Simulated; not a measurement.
# GeS2 (model structure) sheet: optical absorption, part 2 of 2

Wanted: the polarisability per area and the absorbance of a GeS2 (model structure) sheet. The structure is a model built here, which may or may not match a known phase.

DFT, PBE, plane-wave PAW, default files, scalar-relativistic, independent-particle optical response without local fields.

So far: Set-up; Relaxation.

## (3) Ground state and bands

First the ground state: is it a metal or has it a gap?

This step: DFT, PBE, plane-wave PAW, default files, scalar-relativistic, ground state.

The cell differs from the one that the last finished run ended in (c 29.358 → 17.790 Å).

input.yaml reads:

```yaml
crystal:
  lattice:
    - [3.4460353222, 0.0, 0.0]
    - [-1.7230176611, 2.9843541313, 0.0]
    - [0.0, 0.0, 17.79]
  atoms:
    - { symbol: Ge, position: [0.0, 0.0, 0.5] }
    - { symbol: S, position: [0.6666666667, 0.3333333333, 0.5785103899] }
    - { symbol: S, position: [0.3333333333, 0.6666666667, 0.4214896101] }
kpoints:
  mp_grid: { grid: [9, 9, 1] }
  band_path:
    path:
      - [0.0, 0.0, 0.0]
      - [0.5, 0.0, 0.0]
      - [0.33333333, 0.33333333, 0.0]
      - [0.0, 0.0, 0.0]
    npoints: 20
scf:
  occupations: { method: fermi_dirac, width: 0.05 }
  n_extra_bands: 7
hamiltonian:
  xc: pbe
  pseudopotentials: { kind: paw }
output:
  forces: true
  stress: true
  populations: true
  write_bands: true
  write_density: true
  write_potential: true
  elf: true
  volumetric_format: npy
```

Run with:

```bash
dft run input.yaml --threads 4 --pin off --max-ram 8192MiB --backend cpu --events-out ev --progress --plain --runs-dir out
```

Numbers of over 12 decimals in the logs are rounded to 6 here.

The log of the run:

```text
[...]
Crystal: 3 atoms, lattice volume = 182.956 Å³
Basis set: ecut = 420 eV, 3551 PW (Γ), exchange–correlation on 48×48×240 points (8 copies of the dense FFT grid, shifted against one another)
Bands: 20, of which v1, the nominal top of the filled ones, is band 13 counted from 1 (12 counted from 0)
Symmetry: 12 space group operations
[...]
k-points: 12 of 81
[...]
SCF iter   1: F=—  HF=-6099.707381 eV  |F-HF|=—  |Δ(HF+E_count)|=         —  Δρ=1.29e-3  dr2=1.00e-2  ethr=1.77e-3  ⟨swp⟩=7.7  Hψ=1487  notcnv=0  defer=4
[...]
SCF iter   8: F=-6099.708889 eV  HF=-6099.708889 eV  |F-HF|=5.45e-9  |Δ(HF+E_count)|=   3.89e-8  Δρ=1.29e-6  dr2=5.37e-9  ethr=3.85e-10  ⟨swp⟩=11.3  Hψ=1625  notcnv=0
SCF 1 converged in 8 iterations: F = -6099.708889 eV  dr2 = 5.37e-9
[...]
NSCF: frozen V_eff on 61 k-points
SCF converged after 8 iterations
Free energy (F): -6099.708889 eV
[...]
Internal energy: -6099.708845 eV  (E = F + TS)
E sigma→0 (E₀):  -6099.708867 eV
Entropy (-TS):   -0.000044 eV (-0.015 meV/atom)
Fermi energy:    -1.872960 eV
[...]
--- Forces (eV/Å), atoms counted from 1 ---
  atom   1  Ge     0.00000000    -0.00000000     0.00000000
  atom   2  S      0.00000000    -0.00000000    -0.00661390
  atom   3  S      0.00000000     0.00000000     0.00661390
  max |Σ_I F_I| component: 8.67e-19 eV/Å
--- Stress (GPa, compression-positive) ---
       -0.019053      -0.000000       0.000000
       -0.000000      -0.019053      -0.000000
        0.000000       0.000000      -0.016080
  P = ⅓ Tr σ = -0.0181 GPa (-0.181 kbar)
--- Band table (eV; the first three rows and the last of 12) ---
  k-point 0: bands = [... 9 lower, -2.8247, -2.8247, -2.4751, -2.4751, -0.0649, 1.7256, 2.5937, 2.5937, ... 3 higher]
  k-point 1: bands = [... 9 lower, -3.3644, -3.3536, -3.0675, -2.2901, 0.4241, 2.2073, 2.8614, 2.9233, ... 3 higher]
  k-point 2: bands = [... 9 lower, -4.2307, -4.0788, -3.1974, -2.3481, -0.0096, 2.6682, 3.5871, 3.8068, ... 3 higher]
  k-point 11: bands = [... 9 lower, -6.5715, -6.1983, -3.2061, -3.2061, -0.1662, 3.8390, 3.8390, 4.9607, ... 3 higher]
--- Löwdin populations: 3 sites ---
  site symbol       q [e]
     0     Ge     13.4890
     1      S      6.1833
     2      S      6.1833
  spilling = 0.005555 (of n_electrons = 26.000000)
```

It took 1.5 s on 4 threads of Intel Xeon Platinum 8488C (Sapphire Rapids), shared host; peak memory 0.52 GiB.

The column dr2 measures how far the density is from self-consistency, as an energy; F and HF (Harris–Foulkes) agree once it is small.

This step gave:

- free energy: -6099.7089 eV
- Fermi energy: -1.873 eV
- gap by band count: 0.8200 eV
- electrons: 26
- symmetry operations: 12
- gap on the path: 0.7339 eV
- least direct gap on the path: 1.156 eV

There is a gap, 0.73 eV on the path, so no carriers' term is needed. The cell is left with forces up to 0.01 eV/Å after its relaxation.

The electronic bands at the labelled points (eV, zero at the Fermi level; v1 is the highest filled band, c1 the lowest empty one):

```csv
point,v4,v3,v2,v1,c1,c2,c3,c4
Γ,-0.95,-0.95,-0.60,-0.60,1.81,3.60,4.47,4.47
halfway,-2.60,-2.37,-1.28,-0.52,1.64,4.62,5.60,5.69
M,-3.13,-2.88,-1.23,-0.83,0.33,4.40,5.60,5.71
halfway,-4.17,-3.25,-1.44,-1.15,1.36,5.46,5.80,5.85
K,-4.70,-4.33,-1.33,-1.33,1.71,5.71,5.71,6.83
halfway,-3.75,-2.04,-1.53,-0.91,2.11,4.84,5.78,5.83
Γ,-0.95,-0.95,-0.60,-0.60,1.81,3.60,4.47,4.47
```

Valence density in the ca plane at fractional y = 0.000, with atoms of Ge within 0.2 Å of it. It is the smooth field of the valence electrons, not physical close to the nuclei.

Ten steps, logarithmic in the rise over the least value, from '0' (0 e/Å³) to '9' (33 e/Å³), each cell a mean:
```
00000000000000000001378510000000000000000000
00000000000000000001123211000000000000000000
00000000000000000111111111100000000000000000
00000000000000000111100111110000000000000000
00000000000000000111110111100000000000000000
00000000000000000011111111100000000000000000
00000000000000000001245310000000000000000000
00000000000000000001389620000000000000000000
```
Atoms in or near the plane, at fractional coordinates: Ge at (0.50, 0.00).

Electrostatic potential energy in the ca plane at fractional y = 0.000, with atoms of Ge within 0.2 Å of it. With pseudopotentials it is smooth inside the atoms' cores, unlike the true potential.

Ten even steps from '0' (-26 eV) to '9' (4 eV), each cell a mean:
```
99999999999999999986100048999999999999999999
99999999999999999987511368999999999999999999
99999999999999999887776777899999999999999999
99999999999999999867888876789999999999999999
99999999999999999877888877789999999999999999
99999999999999999988754678899999999999999999
99999999999999999987300158999999999999999999
99999999999999999986000037999999999999999999
```
Atoms in or near the plane, at fractional coordinates: Ge at (0.50, 0.00).

## (4) Spectrum

With the density converged, the vertical transitions are summed over the zone.

This step: DFT, PBE, plane-wave PAW, default files, scalar-relativistic, independent-particle optical response without local fields.

input.yaml, the sections that differ from step 3:

```yaml
kpoints:
  mp_grid: { grid: [9, 9, 1] }
scf:
  occupations: { method: fixed }
output:
  optics:
    e_range: [0, 15]
    de: 0.05
    sigma: 0.1
    nscf_kmesh: { grid: [18, 18, 1] }
    bands: { spectra_wanted_up_to: 15 }
# crystal, hamiltonian: as in step 3
```

The log of the run:

```text
[...]
Crystal: 3 atoms, lattice volume = 182.956 Å³
Basis set: ecut = 420 eV, 3551 PW (Γ)
Bands: 17, of which v1, the nominal top of the filled ones, is band 13 counted from 1 (12 counted from 0)
Symmetry: 12 space group operations
[...]
k-points: 12 of 81
[...]
SCF iter   1: F=—  HF=-6099.707078 eV  |F-HF|=—  |Δ(HF+E_count)|=         —  Δρ=1.25e-3  dr2=9.32e-3  ethr=1.77e-3  ⟨swp⟩=5.1  Hψ=1006  notcnv=0  defer=22
[...]
SCF iter  10: F=-6099.708866 eV  HF=-6099.708866 eV  |F-HF|=1.82e-12  |Δ(HF+E_count)|=  2.18e-11  Δρ=1.75e-8  dr2=1.53e-12  ethr=1.00e-12  ⟨swp⟩=5.9  Hψ=959  notcnv=0
SCF 1 converged in 10 iterations: F = -6099.708866 eV  dr2 = 1.53e-12
[...]
output.optics: what the bands over the 49 summed would add to eps1, eps2 and the energy-loss function is held between a lower and an upper bound (7 Lanczos steps). eps1, eps2 and their loss function (loss_summed_bands) are given on every row as the summed bands alone make them. Along an axis, on a row where the two bounds hold the loss function to about 1 % of the greater of itself and 0.5 % of |1/eps|, its cell (loss_completed) is given, with the completed eps1 and eps2 that it is formed of (a cell that is left empty reads nan in the table and null in the record). The two bounds hold it so along every axis on all 301 rows up to 15.000 eV. [rest of the remark cut]
SCF converged after 10 iterations
Free energy (F): -6099.708866 eV
[...]
Internal energy: -6099.708866 eV  (E = F + TS)
E sigma→0 (E₀):  -6099.708866 eV
Fermi energy:    -2.289955 eV
[...]
--- Band table (eV; the first three rows and the last of 12) ---
  k-point 0: bands = [... 9 lower, -2.8246, -2.8246, -2.4749, -2.4749, -0.0647, 1.7257, 2.5938, 2.5938]
  k-point 1: bands = [... 9 lower, -3.3643, -3.3535, -3.0674, -2.2900, 0.4242, 2.2075, 2.8617, 2.9235]
  k-point 2: bands = [... 9 lower, -4.2306, -4.0787, -3.1973, -2.3479, -0.0094, 2.6686, 3.5873, 3.8076]
  k-point 11: bands = [... 9 lower, -6.5713, -6.1982, -3.2060, -3.2060, -0.1661, 3.8391, 3.8391, 4.9608]
```

It took 11 s on 4 threads; peak memory 1 GiB; 40 s of CPU time.

Numbers from this step:

* static polarisability along x: 4.507 Å
* onset (0.5 % absorbance, or the direct gap if higher): 1.490 eV
* strongest absorbance peak: 5.317 eV
* peak absorbance: 27.80 %
* least direct gap on the mesh: 1.156 eV
* bands summed: 49
* spectra valid up to: 20.37 eV
* program's estimate of the k-sum error in Im epsilon: 0.04 %
* electrons in the f-sum: 14.34

The absorbance of the free sheet, E ∥ x or y has structure finer than the step of the table below, so its rows give means over 0.5 eV, whole bins alone (the curve runs from 0 to 15 eV). Peaks (eV: height): 3.90: 19.8, 5.30: 27.6, 7.00: 19.6, 9.40: 12.9.

The absorbance of the free sheet, E ∥ x or y by photon energy; means over each step:

```csv
photon energy (eV),"absorbance of the free sheet, E ∥ x or y (%)"
0.5,0
1.0,0.0274
1.5,0.588
2.0,1.30
2.5,2.45
3.0,5.55
3.5,11.6
4.0,15.4
4.5,12.8
5.0,15.6
5.5,21.7
6.0,17.7
6.5,16.8
7.0,16.6
7.5,7.12
8.0,6.45
8.5,8.42
9.0,9.17
9.5,11.7
10.0,8.61
10.5,6.31
11.0,4.76
11.5,4.46
12.0,5.00
12.5,4.64
13.0,4.88
13.5,4.55
14.0,3.97
14.5,3.38
```

The Im polarisability per area, E ∥ x or y has structure finer than the step of the table below, so its rows give means over 0.5 eV, whole bins alone (the curve runs from 0 to 15 eV). Peaks (eV: height): 3.90: 10.1, 5.30: 11.8.

Im polarisability per area, E ∥ x or y against photon energy; means over each step:

```csv
photon energy (eV),"Im polarisability per area, E ∥ x or y (Å)"
0.5,0
1.0,0.0360
1.5,0.598
2.0,1.04
2.5,1.56
3.0,3.09
3.5,5.95
4.0,7.35
4.5,5.14
5.0,5.93
5.5,8.24
6.0,5.72
6.5,4.93
7.0,4.56
7.5,1.63
8.0,1.36
8.5,1.70
9.0,1.77
9.5,2.20
10.0,1.49
10.5,1.01
11.0,0.717
11.5,0.639
12.0,0.691
12.5,0.613
13.0,0.622
13.5,0.556
14.0,0.465
14.5,0.379
```

The Re polarisability per area, E ∥ x or y by photon energy:

```csv
photon energy (eV),"Re polarisability per area, E ∥ x or y (Å)"
0.0,4.51
0.5,4.59
1.0,4.93
1.5,5.50
2.0,5.43
2.5,6.58
3.0,6.24
3.5,7.97
4.0,0.140
4.5,2.73
5.0,3.93
5.5,-2.18
6.0,-2.11
6.5,-1.48
7.0,-3.11
7.5,-2.90
8.0,-1.53
8.5,-1.17
9.0,-0.874
9.5,-1.66
10.0,-1.96
10.5,-1.72
11.0,-1.48
11.5,-1.16
12.0,-1.13
12.5,-1.00
13.0,-1.01
13.5,-0.959
14.0,-0.950
14.5,-0.927
15.0,-0.869
```

## (5) Static response with local fields

Perturbation theory gives the static response with local fields and the functional's kernel, and it needs no empty bands.

This step: DFT, PBE, plane-wave PAW, default files, scalar-relativistic, static field response by perturbation theory with local fields.

input.yaml, the sections that differ from step 4:

```yaml
crystal:
  lattice:
    - [3.4460353222, 0.0, 0.0]
    - [-1.7230176611, 2.9843541313, 0.0]
    - [0.0, 0.0, 17.79]
  atoms:
    - { symbol: Ge, position: [0.0, 0.0, 0.5] }
    - { symbol: S, position: [0.6666666667, 0.3333333333, 0.5785103899] }
    - { symbol: S, position: [0.3333333333, 0.6666666667, 0.4214896101] }
  periodic: [true, true, false]
dielectric: {}
# kpoints, scf, hamiltonian: as in step 4
# output: removed
```

The log of the run:

```text
[...]
Warning: crystal.symmetry: narrowed to the stabiliser of the run's FFT grids — unitary ops 12 → 6. A dielectric: run reduces its k-points by its symmetry operations and, unless it solves one direction alone, fills in the field directions that it does not solve by them, which is exact only for operations that map its FFT grids onto themselves: under any other, a row that it fills in would bear another direction's share of the grids' error, or an atom's Born charges a like atom's. Excluded: 6 operations. The run can therefore solve more perturbations, solve them on more k-points, or both, and cost more. [rest of the remark cut]
[...]
Crystal: 3 atoms, lattice volume = 302.219 Å³
Basis set: ecut = 420 eV, 5859 PW (Γ), exchange–correlation on 48×48×400 points (8 copies of the dense FFT grid, shifted against one another)
Bands: 17, of which v1, the nominal top of the filled ones, is band 13 counted from 1 (12 counted from 0)
Symmetry: 12 space group operations
k-points: 25 of 81 (irreducible under 2 space group operations, time reversal used)
[...]
SCF iter   1: F=—  HF=-6099.708172 eV  |F-HF|=—  |Δ(HF+E_count)|=         —  Δρ=9.53e-4  dr2=8.53e-3  ethr=1.77e-3  ⟨swp⟩=7.5  Hψ=2581  notcnv=0  defer=41
[...]
SCF iter   9: F=-6099.708879 eV  HF=-6099.708879 eV  |F-HF|=2.27e-11  |Δ(HF+E_count)|=  3.55e-10  Δρ=6.53e-8  dr2=1.37e-11  ethr=1.00e-12  ⟨swp⟩=15.2  Hψ=2648  notcnv=0
SCF 1 converged in 9 iterations: F = -6099.708879 eV  dr2 = 1.37e-11
[...]
DFPT response loops at Γ: preconditioner auto → none (the input reference at scf.mixing.eps_inf says where Resta's filter doesn't serve); β = 0.50; Broyden in place of MSR1
── the response to a field inside a basis, on 10×10×1 k-points: an SCF that follows is theirs, and a resumed run solves both again ──
Bands: 14, of which v1, the nominal top of the filled ones, is band 13 counted from 1 (12 counted from 0)
k-points: 30 of 100 (irreducible under 2 space group operations, time reversal used)
[...]
Eigensolver: Dense (30 Hₖ)
SCF iter   1: F=—  HF=-6099.705132 eV  |F-HF|=—  |Δ(HF+E_count)|=         —  Δρ=5.85e-5  dr2=3.92e-6  ethr=1.00e-1
[...]
SCF iter   4: F=-6099.705133 eV  HF=-6099.705133 eV  |F-HF|=2.71e-8  |Δ(HF+E_count)|=   4.36e-9  Δρ=1.90e-6  dr2=3.22e-8  ethr=2.90e-10
SCF 1 converged in 4 iterations: F = -6099.705133 eV  dr2 = 3.22e-8
[...]
SCF converged after 9 iterations
Free energy (F): -6099.708879 eV
[...]
Internal energy: -6099.708879 eV  (E = F + TS)
E sigma→0 (E₀):  -6099.708879 eV
Fermi energy:    -6.474645 eV
[...]
--- Band table (eV; the first three rows and the last of 25) ---
  k-point 0: bands = [... 9 lower, -7.0093, -7.0093, -6.6596, -6.6596, -4.2494, -2.4589, -1.5909, -1.5909]
  k-point 1: bands = [... 9 lower, -7.5489, -7.5382, -7.2521, -6.4746, -3.7605, -1.9772, -1.3227, -1.2612]
  k-point 2: bands = [... 9 lower, -8.4152, -8.2634, -7.3820, -6.5326, -4.1941, -1.5162, -0.5974, -0.3788]
  k-point 24: bands = [... 9 lower, -10.0988, -8.9228, -7.9257, -6.9207, -4.1284, -1.2006, 0.1961, 0.2889]
--- Dielectric response (ions clamped): 3 representative field directions + reference, inside a basis on a mesh of 100 k-points (Σ response iterations 15) ---
  ε∞ (high-frequency dielectric tensor):
        2.790949    -0.000000     0.000000
       -0.000000     2.790949     0.000000
        0.000000     0.000000     1.160893
  α∞ (the layer's polarisability for a field applied outside it; Å, Gaussian; ε∞ is over the cell's 29.387 Å):
        4.188183    -0.000000     0.000000
       -0.000000     4.188183     0.000000
        0.000000     0.000000     0.376253
  Born effective charges Z* (e; rows j = field, columns β = displacement):
    site 0:
         4.84729   -0.00000    0.00000
        -0.00000    4.84729   -0.00000
         0.00000   -0.00000    0.30356
    site 1:
        -2.42365   -0.00000   -0.00000
         0.00000   -2.42365    0.00000
        -0.00000    0.00000   -0.15178
    site 2:
        -2.42365    0.00000   -0.00000
         0.00000   -2.42365    0.00000
        -0.00000    0.00000   -0.15178
  Z* charge neutrality: 9.145e-3 e pre-enforcement
  solved inside a basis spanned on kpoints, on 10×10×1 k-points, its susceptibility summed on 14×14×1: ε∞ is read to err by 1.1e-2, Z* by 5.1e-2 e (field_mesh: kpoints solves on kpoints); Z* is corrected for what the basis lacks
```

The job ended after 22 s (4 threads; peak memory 1.1 GiB; 77 s of CPU time).

This step gave:

```
static polarisability along x : 4.188 Å
```

Polarisability per area with local fields (Å):

```
4.19 0.00 0.00
0.00 4.19 0.00
0.00 0.00 0.38
```

Diagonal elements. Born, by row:

```csv
atom,Z*xx (e),Z*yy (e),Z*zz (e)
Ge1,4.847,4.847,0.304
S2,-2.424,-2.424,-0.152
S3,-2.424,-2.424,-0.152
```

The principal values of the polarisability per area with local fields are 0.38, 4.19 and 4.19 Å.

## (6) Results

| Item | Value |
| --- | --- |
| gap on the path | 0.734 eV |
| least direct gap on the path | 1.16 eV |
| static polarisability along x | 4.51 Å |
| onset (0.5 % absorbance, or the direct gap if higher) | 1.49 eV |
| strongest absorbance peak | 5.32 eV |
| peak absorbance | 27.8 % |
| static polarisability along x (static response with local fields) | 4.19 Å |

At this level (PBE, independent particles) the GeS2 sheet has a static in-plane polarisability of 4.51 Å (4.19 Å with local fields) and absorbs 1.4 % of green light at normal incidence. The gap is indirect (0.73 eV), so absorption without phonons can begin only at the direct gap of 1.16 eV. In the base run the highest peak of the absorbance is 27.8 % of normally incident light, at 5.32 eV (E ∥ x, up to 15 eV). With local fields and the functional's kernel the static response is 4.19 against 4.51 for independent particles (-7 %). In the base spectrum excitons and phonon-assisted transitions are missing, and so are local fields; PBE gaps are as a rule too small, which pulls the onset down and the polarisability up. In the base run ε includes the program's bounded estimate of what the bands above those summed add. In the base run the cell is 17.8 Å high, and the in-plane polarisability is (ε − 1) times that height over 4π; a run in another cell uses its own height.

[Logs are printed without paths, hosts, clocks, repeated set-up lines and the standing remarks that a program may print on its own settings, such as how far it seeks lower states.]

[Hosts, paths, dates, database ids (printed as entryN), source tags and the programs' standing remarks are cut or masked in the printed files.]
